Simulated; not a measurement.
Computed results, one entry a study.

NiGe (Pnma) as a reference phase. It takes space group Pnma (No. 62, orthorhombic). Conventional cell: a = 5.315 Å, b = 3.440 Å, c = 5.734 Å, α = 90.00°, β = 90.00°, γ = 90.00°. Nearest to Ni lie 6 Ge at 2.32 to 2.49 Å. Ge has 6 Ni at 2.32 to 2.49 Å nearest. Farther neighbours are not listed. The calculation used plane-wave PAW DFT, PBEsol; relaxation of a reference phase for chemical potentials; PAW set soft_1, with cutoff 420 eV, 7×11×7 k-mesh, smearing width 0.05 eV, PAW set soft 1. The formation energy from Ni (fcc) and Ge (diamond) is -0.374 eV/atom. The volume per atom, start and end is 13.27 and 13.11 Å³. The cell vectors at the end, lengths are 5.315, 3.440, 5.734 Å. It took 1 run, 61 s in all on 4 threads of Arm Neoverse V1, shared host (the runs of this entry). The cell shrank by 1.2 % in volume. From the first step to the last the energy fell by 0.008 eV, across changes of basis, and the largest move was 0.012 Å (Ni1 and 3 other atoms alike). This run has no spin polarisation, although Ni can carry a moment.

```xyz
8
Lattice="5.3153 0.0000 0.0000 0.0000 3.4404 0.0000 0.0000 0.0000 5.7340" Properties=species:S:1:pos:R:3 pbc="T T T"
Ni    2.6946    0.8601    3.9515
Ni    2.6207    2.5803    1.7826
Ni    0.0369    0.8601    4.6496
Ni    5.2784    2.5803    1.0844
Ge    3.6611    0.8601    0.5072
Ge    1.6542    2.5803    5.2269
Ge    1.0034    0.8601    2.3599
Ge    4.3119    2.5803    3.3742
```

[Logs are printed without paths, hosts, clocks, repeated set-up lines and the standing remarks that a program may print on its own settings, such as how far it seeks lower states.]

[Hosts, paths, dates, database ids (printed as entryN), source tags and the programs' standing remarks are cut or masked in the printed files.]
